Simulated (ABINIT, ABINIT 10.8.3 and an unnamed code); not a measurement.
# KCl (Sylvite): one GW calculation in two programs

Wanted: a cross-check of GW on KCl (Sylvite) between programs and kinds of potentials.

Program: ABINIT 10.8.3 and the unnamed code. Level of theory: PBE and many-body steps on it, plane waves. Results are calculated unless marked as measured.

## 1. The structure

Symmetry: Fm-3m, No. 225, cubic system. Conventional cell: a = 6.293 Å, b = 6.293 Å, c = 6.293 Å, α = 90.00°, β = 90.00°, γ = 90.00°. K has 6 Cl at 3.15 Å nearest. Cl has 6 K at 3.15 Å nearest. Farther neighbours and most contacts between anions are not listed.

The cell and positions come from the Crystallography Open Database and are kept as given unless a step says otherwise.

## 2. Empty states on the mesh, 4×4×4 mesh, 1147 bands

This step: ABINIT 10.8.3; DFT, PBE, plane waves, norm-conserving pseudopotentials.

The sums over transitions need many empty states on a uniform mesh; this step solves for them.

run.abi

```
acell 3*1.0 Angstrom
rprim 
  -0.000000000000 3.146470000000 3.146470000000
  3.146470000000 0.000000000000 3.146470000000
  3.146470000000 3.146470000000 -0.000000000000
ntypat 2
znucl 19 17
natom 2
typat 1 2
xred 
  0.000000000000 0.000000000000 0.000000000000
  0.500000000000 0.500000000000 0.500000000000
pp_dirpath "pseudos"
pseudos "K.upf, Cl.upf"
ecut 33
ngkpt 4 4 4
nshiftk 1
shiftk 0 0 0
kptopt 1
chksymbreak 0
irdden 1
istwfk *1
nband 1147
prtvol 0
optdriver 6
gwr_task "HDIAGO"
paral_kgb 0
occopt 1
indata_prefix "in"
outdata_prefix "out"
tmpdata_prefix "tmp"
```

Launch:

```bash
> OMP_NUM_THREADS=1 mpirun -n 4 abinit run.abi > log
```

What it wrote:

```text
.Version 10.8.3 of ABINIT. v10.8.2 released Aug 2026.

 Symmetries : space group Fm -3 m (#225); Bravais cF (face-center cubic)
[... echo of the input left out ...]
== DATASET  1 ==================================================================
-   mpi_nproc: 4, omp_nthreads: 1 (-1 if OMP is not activated)

--- !DatasetInfo
iteration_state: {dtset: 1, }
dimensions: {natom: 2, nkpt: 8, mband: 1147, nsppol: 1, nspinor: 1, nspden: 1, mpw: 3839, }
cutoff_energies: {ecut:  33.0, pawecutdg:  -1.0, }
[...]
Direct band gap semiconductor
 Fundamental gap:     5.190 (eV)
   VBM:    -0.231 (eV) at k: [ 0.0000E+00,  0.0000E+00,  0.0000E+00]
   CBM:     4.958 (eV) at k: [ 0.0000E+00,  0.0000E+00,  0.0000E+00]
 Direct gap:         5.190 (eV) at k: [ 0.0000E+00,  0.0000E+00,  0.0000E+00]

== END DATASET(S) ==============================================================
================================================================================

 -outvars: echo values of variables after computation  --------
           etotal      0.0000000000E+00
            nband        1147
             nkpt           8
          spgroup         225
 [... the other variables as echoed above ...]

 Calculation completed.
```

Run time: 2.1 min. Hardware: 4 MPI ranks of Intel Xeon 6975P-C (Granite Rapids), shared host; peak memory 3.6 GiB.

Numbers from this step:

| Quantity | Value |
| --- | --- |
| gap | 5.190 eV |
| k of the valence top | 0, 0, 0 |
| k of the conduction bottom | 0, 0, 0 |
| least direct gap | 5.190 eV |
| k points computed | 8 |
| lowest point of the top converged band, above the valence top | 391.8834 eV |

On this mesh the gap is 5.190 eV.

The density comes from a self-consistent run that is not shown.

## 3. Screening, 4×4×4 mesh, 469 bands, screening to 283 eV

The RPA dielectric matrix is built and inverted for each q.

This step: RPA screening on PBE, plane waves, norm-conserving pseudopotentials.

Changes to run.abi since step 2:

```diff
@@ -20,10 +20,11 @@
 chksymbreak 0
-irdden 1
 istwfk *1
-nband 1147
-prtvol 0
-optdriver 6
-gwr_task "HDIAGO"
-paral_kgb 0
 occopt 1
+irdwfk 1
+optdriver 3
+nband 469
+ecuteps 10.4
+inclvkb 2
+awtr 1
+symchi 1
 indata_prefix "in"
```

What it wrote:

```text
.Version 10.8.3 of ABINIT. v10.8.2 released Aug 2026.

 Symmetries : space group Fm -3 m (#225); Bravais cF (face-center cubic)
[... echo of the input left out ...]
== DATASET  1 ==================================================================
-   mpi_nproc: 4, omp_nthreads: 1 (-1 if OMP is not activated)

--- !DatasetInfo
iteration_state: {dtset: 1, }
dimensions: {natom: 2, nkpt: 8, mband: 469, nsppol: 1, nspinor: 1, nspden: 1, mpw: 3839, }
cutoff_energies: {ecut:  33.0, pawecutdg:  -1.0, }
electrons: {nelect:   1.60000000E+01, charge:   0.00000000E+00, occopt:   1.00000000E+00, tsmear:   1.00000000E-02, }

 SCREENING: Calculation of the susceptibility and dielectric matrices

 Based on a program developped by R.W. Godby, V. Olevano, G. Onida, and L. Reining.
 Incorporated in ABINIT by V. Olevano, G.-M. Rignanese, and M. Torrent.
.Using double precision arithmetic ; gwpc =  8

[... cell and pseudopotentials left out ...]
--------------------------------------------------------------------------------

 ==== K-mesh for the wavefunctions ====
 Number of points in the irreducible wedge :     8
[... list of points left out ...]
 Together with 48 symmetry operations and time-reversal symmetry
 yields    64 points in the full Brillouin Zone.

 ==== Q-mesh for the screening function ====
 Number of points in the irreducible wedge :     8
[... list of points left out ...]
 Together with 48 symmetry operations and time-reversal symmetry
 yields    64 points in the full Brillouin Zone.

 setmesh: FFT mesh size selected  =    36x   36x   36
          total number of points  =        46656

 vcoul_init : cutoff-mode = AUXILIARY_FUNCTION
 q-points for optical limit:   1
     1)      0.000010    0.000020    0.000030

- screening: taking advantage of time-reversal symmetry
- Maximum band index for partially occupied states nbvw = 8
- Remaining bands to be divided among processors   nbcw = 461
- Number of bands treated by each node ~115

 Number of electrons calculated from density =   16.0000; Expected =   16.0000
 average of density, n =  0.038056
 r_s =    1.8443
 omega_plasma =   18.8177 [eV]

 calculating chi0 at frequencies [eV] :
  1    0.000000E+00    0.000000E+00
  2    0.000000E+00    1.881772E+01

--------------------------------------------------------------------------------
  q-point number  1        q = ( 0.000000, 0.000000, 0.000000) [r.l.u.]
--------------------------------------------------------------------------------
[... chi0 elements left out ...]
 For q-point:  0.000010 0.000020 0.000030
  dielectric constant =   2.1775
  dielectric constant without local fields =   2.5858

  Average fulfillment of the sum rule on Im[epsilon] for q-point    1 :     88.26  [%]
[... wings left out ...]
  q-point number  2        q = ( 0.250000, 0.000000, 0.000000) [r.l.u.]
--------------------------------------------------------------------------------
[... chi0 elements left out ...]
  Average fulfillment of the sum rule on Im[epsilon] for q-point    2 :     88.90  [%]

 [... 6 further q-points ...]
```

Run time: 8.8 min. Hardware: 4 MPI ranks; peak memory 3.6 GiB; 35 min of CPU time.

This step gave:

| Quantity | Value |
| --- | --- |
| ε∞ with local fields, on this mesh, along the program's q direction | 2.178 |
| the same without local fields | 2.586 |
| plasma frequency | 18.82 eV |
| plane waves in the screening matrix | 645 |

Local fields lower ε∞ by 16 %.

## 4. ABINIT, norm-conserving, Godby-Needs plasmon pole

The self-energy is evaluated for the states that the input lists, and the levels follow from it, in one-shot runs by the linearised quasiparticle equation.

This step: G0W0 on PBE, plane waves, norm-conserving pseudopotentials.

Changes to run.abi since step 3:

```diff
@@ -23,8 +23,15 @@
 irdwfk 1
-optdriver 3
+optdriver 4
 nband 469
+gwcalctyp 0
+ecutsigx 33
+symsigma 1
+nkptgw 1
+kptgw 
+  0.0000000000 0.0000000000 0.0000000000
+bdgw 
+  6 12
 ecuteps 10.4
-inclvkb 2
-awtr 1
-symchi 1
+irdscr 1
+ppmodel 1
 indata_prefix "in"
```

What it wrote:

```text
.Version 10.8.3 of ABINIT. v10.8.2 released Aug 2026.

 Symmetries : space group Fm -3 m (#225); Bravais cF (face-center cubic)
[... echo of the input left out ...]
== DATASET  1 ==================================================================
-   mpi_nproc: 4, omp_nthreads: 1 (-1 if OMP is not activated)

--- !DatasetInfo
iteration_state: {dtset: 1, }
dimensions: {natom: 2, nkpt: 8, mband: 469, nsppol: 1, nspinor: 1, nspden: 1, mpw: 3839, }
cutoff_energies: {ecut:  33.0, pawecutdg:  -1.0, }
electrons: {nelect:   1.60000000E+01, charge:   0.00000000E+00, occopt:   1.00000000E+00, tsmear:   1.00000000E-02, }

 SIGMA: Calculation of the GW corrections

 Based on a program developped by R.W. Godby, V. Olevano, G. Onida, and L. Reining.
 Incorporated in ABINIT by V. Olevano, G.-M. Rignanese, and M. Torrent.
.Using double precision arithmetic ; gwpc =  8

[... cell and pseudopotentials left out ...]
--------------------------------------------------------------------------------

 ==== K-mesh for the wavefunctions ====
 Number of points in the irreducible wedge :     8
[... list of points left out ...]
 Together with 48 symmetry operations and time-reversal symmetry
 yields    64 points in the full Brillouin Zone.

 ==== Q-mesh for screening function ====
 Number of points in the irreducible wedge :     8
[... list of points left out ...]
 Together with 48 symmetry operations and time-reversal symmetry
 yields    64 points in the full Brillouin Zone.

 vcoul_init : cutoff-mode = AUXILIARY_FUNCTION
 q-points for optical limit:   1
     1)      0.000010    0.000020    0.000030
 setmesh: FFT mesh size selected  =    45x   45x   45
          total number of points  =        91125

 Number of electrons calculated from density =   16.0000; Expected =   16.0000
 average of density, n =  0.038056
 r_s =    1.8443
 omega_plasma =   18.8177 [eV]

 === KS Band Gaps ===
  >>>> For spin  1
   Minimum direct gap =   5.1895 [eV], located at k-point      :   0.0000  0.0000  0.0000
   Fundamental gap    =   5.1895 [eV], Top of valence bands at :   0.0000  0.0000  0.0000
                                       Bottom of conduction at :   0.0000  0.0000  0.0000
 SIGMA fundamental parameters:
 PLASMON POLE MODEL  1
 number of plane-waves for SigmaX                 3839
 number of plane-waves for SigmaC and W            645
 number of plane-waves for wavefunctions          3839
 number of bands                                   469
 number of independent spin polarizations            1
 number of spinorial components                      1
 number of k-points in IBZ                           8
 number of q-points in IBZ                           8
 number of symmetry operations                      48
 number of k-points in BZ                           64
 number of q-points in BZ                           64
 number of frequencies for dSigma/dE                 9
 frequency step for dSigma/dE [eV]                0.25
 number of omega for Sigma on real axis              0
 max omega for Sigma on real axis  [eV]           0.00
 zcut for avoiding poles [eV]                     0.10

 EPSILON^-1 parameters (SCR file):
 dimension of the eps^-1 matrix on file            645
 dimension of the eps^-1 matrix used               645
 number of plane-waves for wavefunctions          3839
 number of bands                                   469
 number of q-points in IBZ                           8
 number of frequencies                               2
 number of real frequencies                          1
 number of imag frequencies                          1

 matrix elements of self-energy operator (all in [eV])

 Perturbative Calculation

--- !SelfEnergy_ee
iteration_state: {dtset: 1, }
kpoint     : [   0.000,    0.000,    0.000, ]
spin       : 1
KS_gap     :    5.190
QP_gap     :    8.203
Delta_QP_KS:    3.014
data: !SigmaeeData |
     Band     E0 <VxcDFT>   SigX SigC(E0)      Z dSigC/dE  Sig(E)    E-E0       E
        6  -0.231 -14.148 -18.664   1.565   0.807  -0.240 -16.528  -2.381  -2.612
        7  -0.231 -14.148 -18.664   1.565   0.807  -0.240 -16.528  -2.381  -2.612
        8  -0.231 -14.148 -18.664   1.565   0.807  -0.240 -16.528  -2.381  -2.612
        9   4.958  -6.955  -3.245  -2.984   0.872  -0.146  -6.322   0.633   5.591
       10   8.135  -8.956  -4.051  -3.134   0.867  -0.153  -7.421   1.535   9.671
       11   8.135  -8.956  -4.051  -3.134   0.867  -0.153  -7.421   1.535   9.671
       12   8.135  -8.956  -4.051  -3.134   0.867  -0.153  -7.421   1.535   9.671

== END DATASET(S) ==============================================================
================================================================================

 -outvars: echo values of variables after computation  --------
           etotal      0.0000000000E+00
            nband         469
             nkpt           8
          spgroup         225
 [... the other variables as echoed above ...]

 Calculation completed.
```

Run time: 3.4 min. Hardware: 4 MPI ranks; peak memory 4.1 GiB; 13 min of CPU time.

This step gave:

```yaml
g0w0_gap_on_the_points_computed: 8.203 eV
starting_gap_on_the_mesh: 5.190 eV
k_of_the_valence_top: 0, 0, 0
k_of_the_conduction_bottom: 0, 0, 0
z_at_the_valence_top: 0.807
z_at_the_conduction_bottom: 0.872
least_direct_g0w0_gap_on_the_computed_points: 8.203 eV
```

The gap on the mesh goes from 5.19 eV to 8.20 eV, a correction of +3.01 eV.

## 5. Screening, 4×4×4 mesh, 469 bands, screening to 283 eV

This step: RPA screening on PBE, plane waves, norm-conserving pseudopotentials.

Changes to run.abi since step 4:

```diff
@@ -23,15 +23,14 @@
 irdwfk 1
-optdriver 4
+optdriver 3
 nband 469
-gwcalctyp 0
-ecutsigx 33
-symsigma 1
-nkptgw 1
-kptgw 
-  0.0000000000 0.0000000000 0.0000000000
-bdgw 
-  6 12
 ecuteps 10.4
-irdscr 1
-ppmodel 1
+inclvkb 2
+awtr 1
+symchi 1
+gwcalctyp 2
+nfreqre 16
+freqremax 40 eV
+nfreqim 8
+spmeth 1
+nomegasf 120
 indata_prefix "in"
```

What it wrote:

```text
.Version 10.8.3 of ABINIT. v10.8.2 released Aug 2026.

 Symmetries : space group Fm -3 m (#225); Bravais cF (face-center cubic)
[... echo of the input left out ...]
== DATASET  1 ==================================================================
-   mpi_nproc: 4, omp_nthreads: 1 (-1 if OMP is not activated)

--- !DatasetInfo
iteration_state: {dtset: 1, }
dimensions: {natom: 2, nkpt: 8, mband: 469, nsppol: 1, nspinor: 1, nspden: 1, mpw: 3839, }
cutoff_energies: {ecut:  33.0, pawecutdg:  -1.0, }
electrons: {nelect:   1.60000000E+01, charge:   0.00000000E+00, occopt:   1.00000000E+00, tsmear:   1.00000000E-02, }

 SCREENING: Calculation of the susceptibility and dielectric matrices

 Based on a program developped by R.W. Godby, V. Olevano, G. Onida, and L. Reining.
 Incorporated in ABINIT by V. Olevano, G.-M. Rignanese, and M. Torrent.
.Using double precision arithmetic ; gwpc =  8

[... cell and pseudopotentials left out ...]
--------------------------------------------------------------------------------

 ==== K-mesh for the wavefunctions ====
 Number of points in the irreducible wedge :     8
[... list of points left out ...]
 Together with 48 symmetry operations and time-reversal symmetry
 yields    64 points in the full Brillouin Zone.

 ==== Q-mesh for the screening function ====
 Number of points in the irreducible wedge :     8
[... list of points left out ...]
 Together with 48 symmetry operations and time-reversal symmetry
 yields    64 points in the full Brillouin Zone.

 setmesh: FFT mesh size selected  =    36x   36x   36
          total number of points  =        46656

 vcoul_init : cutoff-mode = AUXILIARY_FUNCTION
 q-points for optical limit:   1
     1)      0.000010    0.000020    0.000030

- screening: taking advantage of time-reversal symmetry
- Maximum band index for partially occupied states nbvw = 8
- Remaining bands to be divided among processors   nbcw = 461
- Number of bands treated by each node ~115

 Number of electrons calculated from density =   16.0000; Expected =   16.0000
 average of density, n =  0.038056
 r_s =    1.8443
 omega_plasma =   18.8177 [eV]

 calculating chi0 at frequencies [eV] :
  1    0.000000E+00    0.000000E+00
  2    2.666667E+00    0.000000E+00
  3    5.333333E+00    0.000000E+00
[...]
23    0.000000E+00    4.792545E+01
 24    0.000000E+00    6.747955E+01

--------------------------------------------------------------------------------
  q-point number  1        q = ( 0.000000, 0.000000, 0.000000) [r.l.u.]
--------------------------------------------------------------------------------
[... chi0 elements left out ...]
  [... further frequencies ...]

 No. of calculated frequencies >  15, stop printing
 For q-point:  0.000010 0.000020 0.000030
  dielectric constant =   2.1964
  dielectric constant without local fields =   2.6123

  Average fulfillment of the sum rule on Im[epsilon] for q-point    1 :     88.26  [%]
[... wings left out ...]
  q-point number  2        q = ( 0.250000, 0.000000, 0.000000) [r.l.u.]
--------------------------------------------------------------------------------
[... chi0 elements left out ...]
  [... further frequencies ...]

 No. of calculated frequencies >  15, stop printing
  Average fulfillment of the sum rule on Im[epsilon] for q-point    2 :     88.90  [%]

 [... 6 further q-points ...]
```

It took 35 min on 4 MPI ranks; peak memory 5.2 GiB; 2.4 h of CPU time.

Numbers from this step:

| Quantity | Value |
| --- | --- |
| ε∞ with local fields, on this mesh, along the program's q direction | 2.196 |
| the same without local fields | 2.612 |
| plasma frequency | 18.82 eV |
| plane waves in the screening matrix | 645 |

(Part 1 of 2 ends here.)

[Paths, hosts, dates, memory and timing lines, banners, echoed tables and standing remarks are left out of the program output.]

[Logs are printed without paths, hosts, clocks, repeated set-up lines and the standing remarks that a program may print on its own settings, such as how far it seeks lower states.]

[Runs of the session that timed out or met a known fault of the program may be left out.]

[Hosts, paths, dates, database ids (printed as entryN), source tags and the programs' standing remarks are cut or masked in the printed files.]

[G0W0 gaps are taken among the corrected bands and points alone; a level outside them can change the order at an edge.]

[Where the unnamed code stands beside ABINIT at settings called matched, ABINIT's density can come from a denser mesh and the files from another edition; pairs whose starting gaps differed by over 0.03 eV were left out, so agreement reads better than it is.]
